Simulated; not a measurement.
# Li2TeO3 (C2/m): V_O (site 1), q = 0, part 2 of 2

Wanted: the geometry of V_O (site 1) at charge 0 in Li2TeO3 (C2/m), and the states that it brings. We take a cell of 108 host atoms with 1 O taken out.

Plane-wave PAW DFT, PBEsol; relaxation and single points of a defect supercell.

So far: The structure; Geometry, PBEsol.

**3. Levels and charges at this geometry**

Level of this step: plane-wave PAW DFT, PBEsol; single point of a neutral defect supercell on the structure relaxed with PBEsol.

This run also reports how far each state near the gap is spread.

q0.point/input.yaml reads:

```yaml
crystal:
  checkpoint: "../q0.relax_smeared.run"
  host: checkpoint
basis:
  ecutwfc: 420
  xc_grid: 2
hamiltonian:
  xc: pbesol
kpoints:
  mp_grid: { grid: [1, 1, 1] }
scf:
  occupations: { method: fermi_dirac, width: 0.01 }
  max_iter: 80
output:
  forces: true
  eigenvalues: true
  charged_corrections:
    epsilon: [[2.36, 0.0, -0.04], [0.0, 2.1, 0.0], [-0.04, 0.0, 1.6]]
    static_epsilon: [[4.27, 0.0, -0.11], [0.0, 3.21, 0.0], [-0.11, 0.0, 1.8]]
    defect_position: [0.45624, 0.45624, 0.140118]
  eigenstates: { localisation: true }
  populations: true
  band_densities: [{ bands: [v1, v1] }, { bands: [c1, c1] }]
  write_density: true
  write_potential: true
  volumetric_format: npy
checkpoint:
  read: "../q0.relax_smeared.run"
  write: "../q0.point.run"
  compress: false
  write_wavefunctions: false
  write_every: 100000
```

Launch:

```sh
$ dft run input.yaml --threads 4 --pin off --max-ram 7536MiB --backend cpu --events-out ev --progress --plain --runs-dir out
```

Numbers of over 12 decimals in the logs are rounded to 6 here.

Output:

```text
[...]
crystal.checkpoint: the structure is that of <dir>, a `relax` run, at its step 8: its result, under pbesol at a charge of 0 e; 107 atoms read, 0 with a starting moment; crystal.structure_sha256 for this input is
[...]
Crystal: 107 atoms, lattice volume = 2826.163 Å³
Basis set: ecut = 420 eV, 55215 PW (Γ), exchange–correlation on 240×240×180 points (8 copies of the dense FFT grid, shifted against one another)
Bands: 464, of which v1, the nominal top of the filled ones, is band 357 counted from 1 (356 counted from 0)
Symmetry: 1 space group operations
[...]
k-points: 1
[...]
Stability of the state it starts from, as read at its close in the unpolarized treatment: not read negative (Ritz values of 1 − χ₀K, real part plus size of imaginary part, from 1.1 to 1.7, by its mixing steps under no symmetry)
[...]
SCF iter   1: F=—  HF=-161301.094380 eV  |F-HF|=—  |Δ(HF+E_count)|=         —  Δρ=1.32e-6  dr2=3.95e-8  ethr=1.75e-11  ⟨swp⟩=5.0  Hψ=1142  notcnv=0
[...]
SCF iter   2: F=-161301.094380 eV  HF=-161301.094380 eV  |F-HF|=2.94e-9  |Δ(HF+E_count)|=   8.61e-9  Δρ=7.97e-7  dr2=1.62e-8  ethr=5.53e-12  ⟨swp⟩=8.0  Hψ=2491  notcnv=0
SCF 1 converged in 2 iterations: F = -161301.094380 eV  dr2 = 1.62e-8
[...]
WARN: The output density's exchange-correlation potential varies sharply where the density is thin. Do not read a vacuum level from v_tot or v_xc, or from such a field of the output density. [...]
SCF converged after 2 iterations
Free energy (F): -161301.094380 eV
[...]
Internal energy: -161301.094380 eV  (E = F + TS)
E sigma→0 (E₀):  -161301.094380 eV
Fermi energy:    2.243786 eV
[...]
--- Forces (eV/Å), atoms counted from 1 ---
  atom   1  Li     0.00007336    -0.00099694     0.00010064
  atom   2  Li     0.00040450    -0.00053268     0.00015879
  [... 2 atoms left out ...]
  atom   5  Te     0.00379824     0.00133401     0.00011078
  [... 3 atoms left out ...]
  atom   9  O      0.00132843    -0.00040984    -0.00011420
  [... 1 atom left out ...]
  atom  11  O      0.00071365    -0.00113685     0.00110923
  [... 37 atoms left out ...]
  atom  49  Li     0.00010578     0.00049258     0.00040561
  atom  50  Li     0.00007496     0.00006733     0.00075861
  [... 2 atoms left out ...]
  atom  53  Te     0.00011359     0.00054866     0.00156824
  [... 2 atoms left out ...]
  atom  56  O     -0.00060307    -0.00021265    -0.00018393
  atom  57  O      0.00004486    -0.00085226    -0.00060131
  atom  58  O     -0.00021154    -0.00077120    -0.00052750
  atom  59  O      0.00070145    -0.00111979    -0.00161366
  [... 48 atoms left out ...]
  max |Σ_I F_I| component: 1.01e-4 eV/Å
--- Band table (eV) ---
[...]
--- Löwdin populations: 107 sites ---
  site symbol       q [e]
     0     Li      2.2790
     1     Li      2.2790
  [... 2 atoms left out ...]
     4     Te     14.1652
  [... 3 atoms left out ...]
     8      O      6.9830
  [... 1 atom left out ...]
    10      O      6.9830
  [... 37 atoms left out ...]
    48     Li      2.3028
    49     Li      2.3028
  [... 2 atoms left out ...]
    52     Te     15.1043
  [... 2 atoms left out ...]
    55      O      6.9945
    56      O      6.9927
    57      O      6.9945
    58      O      6.9927
  [... 48 atoms left out ...]
  spilling = 0.009018 (of n_electrons = 714.000000)
--- Band densities, each state counted as filled ---
  window                                       electrons  max residual (eV)  cut levels
  bands: [v1, v1]                               2.000000             3.4e-9           0
  bands: [c1, c1]                               2.000000             8.3e-5           0
```

Elapsed: 15 s, on 4 threads of Intel Xeon 6975P-C (Granite Rapids), shared host; peak memory 3.8 GiB; 56 s of CPU time.

From eigenstates.tsv, first k-point; energies on the run's zero. The participation number counts the atoms that a state is spread over, of 107; bands count from 0.

| spin | band | energy (eV) | occupation | participation | largest share on | share |
| --- | --- | --- | --- | --- | --- | --- |
| both | 351 | -0.838 | 2.00 | 24.6 | O19 | 0.07 |
| both | 352 | -0.795 | 2.00 | 34.2 | O32 | 0.05 |
| both | 353 | -0.748 | 2.00 | 33.6 | O67 | 0.05 |
| both | 354 | -0.702 | 2.00 | 29.3 | O103 | 0.10 |
| both | 355 | -0.571 | 2.00 | 38.2 | O103 | 0.07 |
| both | 356 | 1.146 | 2.00 | 3.4 | Te53 | 0.49 |
| both | 357 | 3.342 | 0.00 | 9.0 | Te53 | 0.29 |
| both | 358 | 3.542 | 0.00 | 26.1 | Te5 | 0.12 |
| both | 359 | 3.563 | 0.00 | 22.8 | Te5 | 0.13 |
| both | 360 | 3.603 | 0.00 | 19.3 | Te5 | 0.17 |
| both | 361 | 3.659 | 0.00 | 32.1 | Te6 | 0.09 |

Under PBEsol at the zone centre alone, the highest filled state is spread over 3 of 107 atoms, and the lowest empty one, 2.20 eV above it, is spread over 9 of 107 atoms.

Löwdin populations of the atoms near the centre, and their excess over far atoms of the same element, which can also hold differences between inequivalent host sites (the log counts sites from 0):

| atom | distance from the centre (Å) | electrons | excess |
| --- | --- | --- | --- |
| Te53 | 1.59 | 15.104 | 0.960 |
| Li49 | 1.98 | 2.303 | 0.023 |
| Li50 | 1.98 | 2.303 | 0.023 |
| O56 | 2.83 | 6.995 | 0.015 |
| O58 | 2.83 | 6.995 | 0.015 |
| O9 | 3.07 | 6.983 | 0.004 |
| O11 | 3.07 | 6.983 | 0.004 |
| Te5 | 3.26 | 14.165 | 0.020 |

Smooth density of the highest filled band in the ca plane at fractional y = 0.456, through the centre, with atoms of Li and O within 0.45 Å of it.

Values in units of 1e-2 Å⁻³, 13 rows by 16 columns, each cell a mean:
```
0.0 0.0 0.0 0.0 0.0 0.0 0.0 0.0 0.0 0.0 0.0 0.0 0.0 0.0 0.0 0.0
0.0 0.0 0.0 0.0 0.0 0.0 0.0 0.0 0.0 0.0 0.0 0.0 0.0 0.0 0.0 0.0
0.0 0.0 0.1 0.0 0.0 0.0 0.0 0.0 0.0 0.0 0.0 0.0 0.0 0.0 0.0 0.0
0.0 0.0 0.0 0.0 0.0 0.0 0.0 0.0 0.0 0.0 0.0 0.0 0.0 0.0 0.0 0.0
0.3 0.1 0.0 0.0 0.0 0.0 0.0 0.0 0.0 0.0 0.0 0.0 0.0 0.0 0.1 0.1
0.3 0.5 0.8 0.1 0.0 0.0 0.0 0.0 0.0 0.0 0.0 0.0 0.0 0.0 0.0 0.1
1.3 6.7 8.2 1.9 0.1 0.0 0.0 0.0 0.0 0.0 0.0 0.0 0.0 0.0 0.0 0.1
1.1 4.2 4.5 1.4 0.1 0.0 0.0 0.0 0.0 0.0 0.0 0.0 0.0 0.0 0.0 0.1
0.2 0.4 0.4 0.2 0.0 0.0 0.0 0.0 0.0 0.0 0.0 0.0 0.0 0.0 0.2 0.1
0.0 0.0 0.0 0.0 0.0 0.0 0.0 0.0 0.0 0.0 0.0 0.0 0.0 0.0 0.0 0.0
0.0 0.0 0.0 0.0 0.0 0.0 0.0 0.0 0.0 0.0 0.0 0.0 0.0 0.0 0.0 0.0
0.0 0.0 0.0 0.0 0.0 0.0 0.0 0.0 0.0 0.0 0.0 0.0 0.0 0.0 0.0 0.0
0.0 0.0 0.0 0.0 0.0 0.0 0.0 0.0 0.0 0.0 0.0 0.0 0.0 0.0 0.0 0.0
```
Columns run along c (13.0 Å), rows up along a (16.2 Å). Atoms in or near the plane, at fractional coordinates: Li at (0.07, 0.02), O at (0.14, 0.12), O at (0.92, 0.01), Li at (0.06, 0.35), O at (0.91, 0.34), Li at (0.07, 0.68), O at (0.14, 0.79), O at (0.91, 0.67).

Smooth density of the lowest empty band in the ca plane at fractional y = 0.456, through the centre, with atoms of Li and O within 0.45 Å of it.

Values in units of 1e-2 Å⁻³, 13 rows by 16 columns, each cell a mean:
```
0.0 0.0 0.0 0.0 0.0 0.0 0.0 0.0 0.0 0.0 0.0 0.0 0.0 0.0 0.0 0.0
0.0 0.0 0.0 0.0 0.0 0.0 0.0 0.0 0.0 0.0 0.0 0.0 0.1 0.0 0.0 0.0
0.0 0.0 0.2 0.0 0.0 0.0 0.0 0.0 0.0 0.0 0.0 0.0 0.1 0.1 0.0 0.0
0.0 0.0 0.1 0.1 0.1 0.0 0.0 0.0 0.0 0.0 0.0 0.0 0.2 0.2 0.2 0.0
0.1 0.0 0.2 0.5 0.4 0.2 0.1 0.0 0.0 0.0 0.0 0.1 0.1 0.0 0.2 0.1
0.1 0.7 3.0 3.3 1.3 0.3 0.1 0.0 0.0 0.0 0.0 0.1 0.1 0.0 0.0 0.1
0.1 0.9 2.7 2.0 0.5 0.1 0.0 0.0 0.0 0.0 0.0 0.0 0.1 0.1 0.0 0.0
0.1 0.3 0.6 0.5 0.2 0.1 0.0 0.0 0.0 0.0 0.0 0.1 0.5 0.4 0.1 0.0
0.1 0.2 0.5 0.6 0.4 0.2 0.1 0.0 0.0 0.0 0.0 0.2 0.4 0.1 0.8 0.1
0.0 0.0 0.2 0.4 0.3 0.1 0.1 0.0 0.0 0.0 0.0 0.0 0.0 0.0 0.0 0.1
0.0 0.0 0.2 0.1 0.1 0.0 0.0 0.0 0.0 0.0 0.0 0.0 0.0 0.0 0.0 0.0
0.0 0.1 0.8 0.0 0.0 0.0 0.0 0.0 0.0 0.0 0.0 0.0 0.0 0.0 0.0 0.0
0.0 0.0 0.0 0.0 0.0 0.0 0.0 0.0 0.0 0.0 0.0 0.0 0.0 0.0 0.0 0.0
```
Columns run along c (13.0 Å), rows up along a (16.2 Å). Atoms in or near the plane, at fractional coordinates: Li at (0.07, 0.02), O at (0.14, 0.12), O at (0.92, 0.01), Li at (0.06, 0.35), O at (0.91, 0.34), Li at (0.07, 0.68), O at (0.14, 0.79), O at (0.91, 0.67).

Electrostatic potential energy in the ca plane at fractional y = 0.456, through the centre, with atoms of Li and O within 0.45 Å of it. With pseudopotentials it is smooth inside the atoms' cores, unlike the true potential.

Ten even steps from '0' (-24 eV) to '9' (6 eV), each cell a mean:
```
8766899999999999999999999999999995579
9999999999999999999999999999999999999
9999999999999999999999999999999999999
9999878999999999999999999999876678999
9996001699999999999999999998524523799
9997112899999999999999999997328842799
9655799999999999999999999998743333479
7200489999999999999999999999998820018
8766899999999999999999999999999985589
9999999999999999999999999999999999999
9999999999999999999999999999999999999
9999888899999999999999999999876678999
9999999999999999999999999998524424799
9999999999999999999999999997328832799
8655789999999999999999999998743333369
6100589999999999999999999999988830017
8656899999999999999999999999999985579
9999999999999999999999999999999999999
9999999999999999999999999999999999999
9999878999999999999999999999887678999
9997100699999999999999999998623423799
9997102799999999999999999998427842699
9755789999999999999999999998743333369
8300389999999999999999999999988830007
```
Columns run along c (13.0 Å; values clipped at the 3rd and 97th percentile), rows up along a (16.2 Å). Atoms in or near the plane, at fractional coordinates: Li at (0.07, 0.02), O at (0.14, 0.12), O at (0.92, 0.01), Li at (0.06, 0.35), O at (0.91, 0.34), Li at (0.07, 0.68), O at (0.14, 0.79), O at (0.91, 0.67).

**4. Outcome**

- charge: 0
- total moment: none, the run has no spin polarisation
- energy gained in the first finished relaxation of this state as set up: 1.82 eV, from the randomly displaced start
- largest displacement from the ideal sites: 0.28 Å
- atoms nearest to the centre: Te 1.59, Li 1.98, Li 1.98, O 2.83, O 2.83, O 3.07, O 3.07 Å
- highest filled state at the first k-point: spread over 3 of 107 atoms
- lowest empty state at the first k-point: 2.20 eV above it, spread over 9 of 107 atoms

In words: At charge 0 the cell relaxes by 1.82 eV from its start (a figure that depends in part on that start) in its first finished relaxation; after the last one (PBEsol) atoms stand up to 0.28 Å from the ideal sites; at the first k-point the highest filled state is spread over 3 of 107 atoms and the lowest empty one lies 2.20 eV above it. The energy fell by 1.815 eV from the randomly displaced start; against the sites as typed, Te53 ends farthest off, by 0.28 Å, once the mean shift is taken out. Keep in mind: PBEsol makes the gap too small and tends to spread out bound carriers; spin–orbit coupling, which can matter with heavy atoms, is left out.

[Logs are printed without paths, hosts, clocks, repeated set-up lines and the standing remarks that a program may print on its own settings, such as how far it seeks lower states.]

[Hosts, paths, dates, database ids (printed as entryN), source tags and the programs' standing remarks are cut or masked in the printed files.]

[A defect's name tells the site on which it was built; relaxed atoms can leave that site.]

[For some hosts the program warned that the k-mesh of the response run may be too coarse for force constants and the static dielectric constant; such warnings are not shown here.]
